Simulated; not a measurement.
# ZnSe (Stilleite, F-43m): from the cell to its phonons, part 2 of 2

Aim: the vibrations of ZnSe (Stilleite, F-43m), their spectra, and whether the structure is stable.

DFT PBE, scalar-relativistic, plane waves, PAW.

So far: The structure; Bringing the structure to rest. The relaxed cell has a = 5.732 Å (conventional setting).

## Step 3: Relaxing to small forces for the phonons

Phonons need a cell at rest on their own settings, so the relaxation is repeated with tight tolerances on forces and stress on the k mesh and occupations of the first response run.

The input, input.yaml:

```yaml
crystal:
  lattice:
    - [0.0, 2.8659201395, 2.8659201395]
    - [2.8659201395, 0.0, 2.8659201395]
    - [2.8659201395, 2.8659201395, 0.0]
  atoms:
    - { symbol: Zn, position: [0.0, 0.0, 0.0] }
    - { symbol: Se, position: [0.25, 0.25, 0.25] }
kpoints:
  mp_grid: { grid: [8, 8, 8] }
hamiltonian:
  xc: pbe
scf:
  occupations: { method: fixed }
output:
  forces: true
  stress: true
  eigenvalues: true
relax:
  adjacent_minimum: "off"
  f_tol: 0.001
  max_steps: 60
  cell: { stress_tol: 0.01 }
```

Command:

```sh
$ dft run input.yaml --threads 4 --pin off --max-ram 7168MiB --backend cpu --events-out ev --progress --plain --runs-dir out
```

Numbers of over 12 decimals in the logs are rounded to 6 here.

Output:

```text
[...]
Crystal: 2 atoms, lattice volume = 47.078 Å³
Basis set: ecut = 420 eV, 941 PW (Γ), exchange–correlation on 60×60×60 points (8 copies of the dense FFT grid, shifted against one another)
Bands: 18, of which v1, the nominal top of the filled ones, is band 14 counted from 1 (13 counted from 0)
Symmetry: 24 space group operations
[...]
k-points: 29 of 512 (time reversal used)
[...]
k-point 28: bands = [... 10 lower, 0.5101, 1.7995, 3.6955, 3.8133, 11.7117, 11.8014, 13.2109, 14.0344]
--- Relaxed structure (2 steps of the walk, 2 accepted, 1 SCFs on fresh bases) ---
[...]
cell:  # Å, volume = 47.0974 Å³
    - [0, 2.866304, 2.866304]
    - [2.866304, 0, 2.866304]
    - [2.866304, 2.866304, 0]
  atoms:
    - { symbol: Zn, position: [0, 0, 0] }
    - { symbol: Se, position: [0.25, 0.25, 0.25] }
[key lines of the parts left out:]
SCF converged after 6 iterations
Free energy (F): -8789.536356 eV
Fermi energy:    6.318053 eV
P = ⅓ Tr σ = 0.0073 GPa (0.073 kbar)
```

Wall time 1.8 s (4 threads of Arm Neoverse V2, shared host); peak memory 0.36 GiB; 6.3 s of CPU time.

Little changed from the start: no atom moved by 0.005 Å and no cell edge by 0.1 %.

This step gave:

```yaml
pressure: 0.007297 GPa
gap_on_the_k_mesh: 1.153 eV
volume_per_atom: 23.55 Å³
direct_gap_on_mesh: 1.153 eV
```

The forces vanish by symmetry and the pressure is 0.007 GPa, within the tolerances set. The cell now holds 23.55 Å³/atom.

## Step 4: Zone-centre response

The zone centre is the only wavevector solved here; it holds the modes that light can see, as far as symmetry allows. No field response is asked.

input.yaml, the sections that differ from step 3:

```yaml
crystal:
  lattice:
    - [0.0, 2.8663043476, 2.8663043476]
    - [2.8663043476, 0.0, 2.8663043476]
    - [2.8663043476, 2.8663043476, 0.0]
  atoms:
    - { symbol: Zn, position: [0.0, 0.0, 0.0] }
    - { symbol: Se, position: [0.25, 0.25, 0.25] }
output:
  eigenvalues: true
phonons:
  method: dfpt
# kpoints, hamiltonian, scf: as in step 3
# relax: removed
```

Output:

```text
zone centre: on kpoints.mp_grid the ground state, and the responses unless they are solved on pairs of k-points, stand on 59 of the mesh's 512 k-points, reduced under 8 symmetry operations, with k and −k counted as one. Each operation leaves every solved displacement unchanged or reverses it
[...]
Crystal: 2 atoms, lattice volume = 47.097 Å³
Basis set: ecut = 420 eV, 941 PW (Γ), exchange–correlation on 60×60×60 points (8 copies of the dense FFT grid, shifted against one another)
Bands: 18, of which v1, the nominal top of the filled ones, is band 14 counted from 1 (13 counted from 0)
Symmetry: 24 space group operations
k-points: 59 of 512 (irreducible under 8 space group operations, time reversal used)
[...]
SCF iter   1: F=—  HF=-8789.536575 eV  |F-HF|=—  |Δ(HF+E_count)|=         —  Δρ=7.96e-4  dr2=5.02e-4  ethr=1.77e-3  ⟨swp⟩=5.0  Hψ=4820  notcnv=0  defer=111
[...]
SCF iter   7: F=-8789.536356 eV  HF=-8789.536356 eV  |F-HF|=8.00e-11  |Δ(HF+E_count)|=   3.76e-9  Δρ=4.55e-7  dr2=7.48e-11  ethr=1.00e-12  ⟨swp⟩=6.8  Hψ=6668  notcnv=0
SCF 1 converged in 7 iterations: F = -8789.536356 eV  dr2 = 7.48e-11
[...]
DFPT response loops at Γ: preconditioner auto → none (the input reference at scf.mixing.eps_inf says where Resta's filter doesn't serve); β = 0.50; Broyden in place of MSR1
SCF converged after 7 iterations
Free energy (F): -8789.536356 eV
[...]
Internal energy: -8789.536356 eV  (E = F + TS)
E sigma→0 (E₀):  -8789.536356 eV
Fermi energy:    6.318059 eV
[...]
--- Band table (eV; the first three rows and the last of 59) ---
  k-point 0: bands = [... 10 lower, 0.2367, 6.3181, 6.3181, 6.3181, 7.4709, 12.1373, 12.1373, 12.1373]
  k-point 1: bands = [... 10 lower, 0.2355, 5.0227, 6.1757, 6.1757, 8.4658, 12.0532, 12.3795, 12.3795]
  k-point 2: bands = [... 10 lower, 0.2369, 3.3599, 5.8697, 5.8697, 8.9759, 12.7470, 12.7470, 12.7871]
  k-point 58: bands = [... 10 lower, 0.5101, 1.7995, 3.6955, 3.8133, 11.7117, 11.8014, 13.2110, 14.0344]
--- Phonons (Γ-DFPT): 2 representative perturbations + reference, on 59 of 512 k-points (Σ response iterations 6) ---
  k mesh reduced under 8 symmetry operations, with k and −k counted as one. Each operation leaves every solved displacement unchanged or reverses it
  ASR residual: 1.691e-4 → 0.000e0 eV/Å²; symmetrization residual: 1.603e-6 eV/Å²
  ASR residual per site (eV/Å²): 1.02e-4 1.69e-4
  Γ frequencies (cm⁻¹): 0.00 0.00 0.00 194.56 194.56 194.56
  non-analytic LO–TO correction: not included (Born effective charges unavailable; polar crystals: no LO–TO splitting at Γ)
```

Elapsed: 3.8 s, on 4 threads; peak memory 0.49 GiB.

The column dr2 measures how far the density is from self-consistency, as an energy; F and HF (Harris–Foulkes) agree once it is small.

Numbers from this step:

- sum-rule residual before enforcement: 1.69e-4 eV/Å²
- point group: -43m
- highest optical mode at the zone centre (no LO-TO term): 194.6 cm⁻¹
- lowest optical zone-centre mode: 194.6 cm⁻¹

Without the LO-TO term. Patterns of degenerate modes are one choice out of their space. The modes at Γ (shares of kinetic energy by element, %):

| mode | frequency (cm⁻¹) | symmetry | Zn % | Se % |
| --- | --- | --- | --- | --- |
| 1 | 0.0 | acoustic | 45 | 55 |
| 2 | 0.0 | acoustic | 45 | 55 |
| 3 | 0.0 | acoustic | 45 | 55 |
| 4 | 194.6 | T2 | 55 | 45 |
| 5 | 194.6 | T2 | 55 | 45 |
| 6 | 194.6 | T2 | 55 | 45 |

Displacements in mode 4 (194.6 cm⁻¹), the largest set to 1:
```
Zn1  0.00  1.00  0.21
Se2  0.00 -0.83 -0.17
```

Before it was imposed, the acoustic sum rule was missed by 1.7e-4 eV/Å². Small misses are needed for a sound result but don't prove that mesh and cutoff are converged. The lowest optical mode is real, 195 cm⁻¹.

## Step 5: Outcome

| Property | Result |
| --- | --- |
| space group after relaxation (within 0.01 Å) | F-43m |
| volume per atom | 23.5 Å³ |
| gap on the k-mesh | 1.15 eV |
| highest optical mode at the zone centre (no LO-TO term) | 195 cm⁻¹ |
| lowest optical zone-centre mode | 195 cm⁻¹ |
| imaginary modes at Γ (the only wavevector solved) | none |

The structure is stable against zone-centre distortions, since no mode there is imaginary; other wavevectors were not solved, so zone-boundary instabilities are untested. Without the field, the optical modes at Γ form one degenerate level at 195 cm⁻¹. No dispersion was computed. These are harmonic frequencies at zero temperature: anharmonic shifts, linewidths and thermal expansion are left out.

Comparison with the measured values:

| quantity | measured | PBE, PAW |
| --- | --- | --- |
| Raman mode, TO (cm⁻¹) | 207 | 195 (-6.0 %) |

Measured values from arxiv:2008.07187 (2020).

**Verdict.** The Raman mode is off by -6.0 %: fair agreement. The grades are ours: good and fair within 3 and 7 % for the Raman mode. Zero-point motion and thermal expansion are not in the computed Raman mode.

[Logs are printed without paths, hosts, clocks, repeated set-up lines and the standing remarks that a program may print on its own settings, such as how far it seeks lower states.]

[Hosts, paths, dates, database ids (printed as entryN), source tags and the programs' standing remarks are cut or masked in the printed files.]
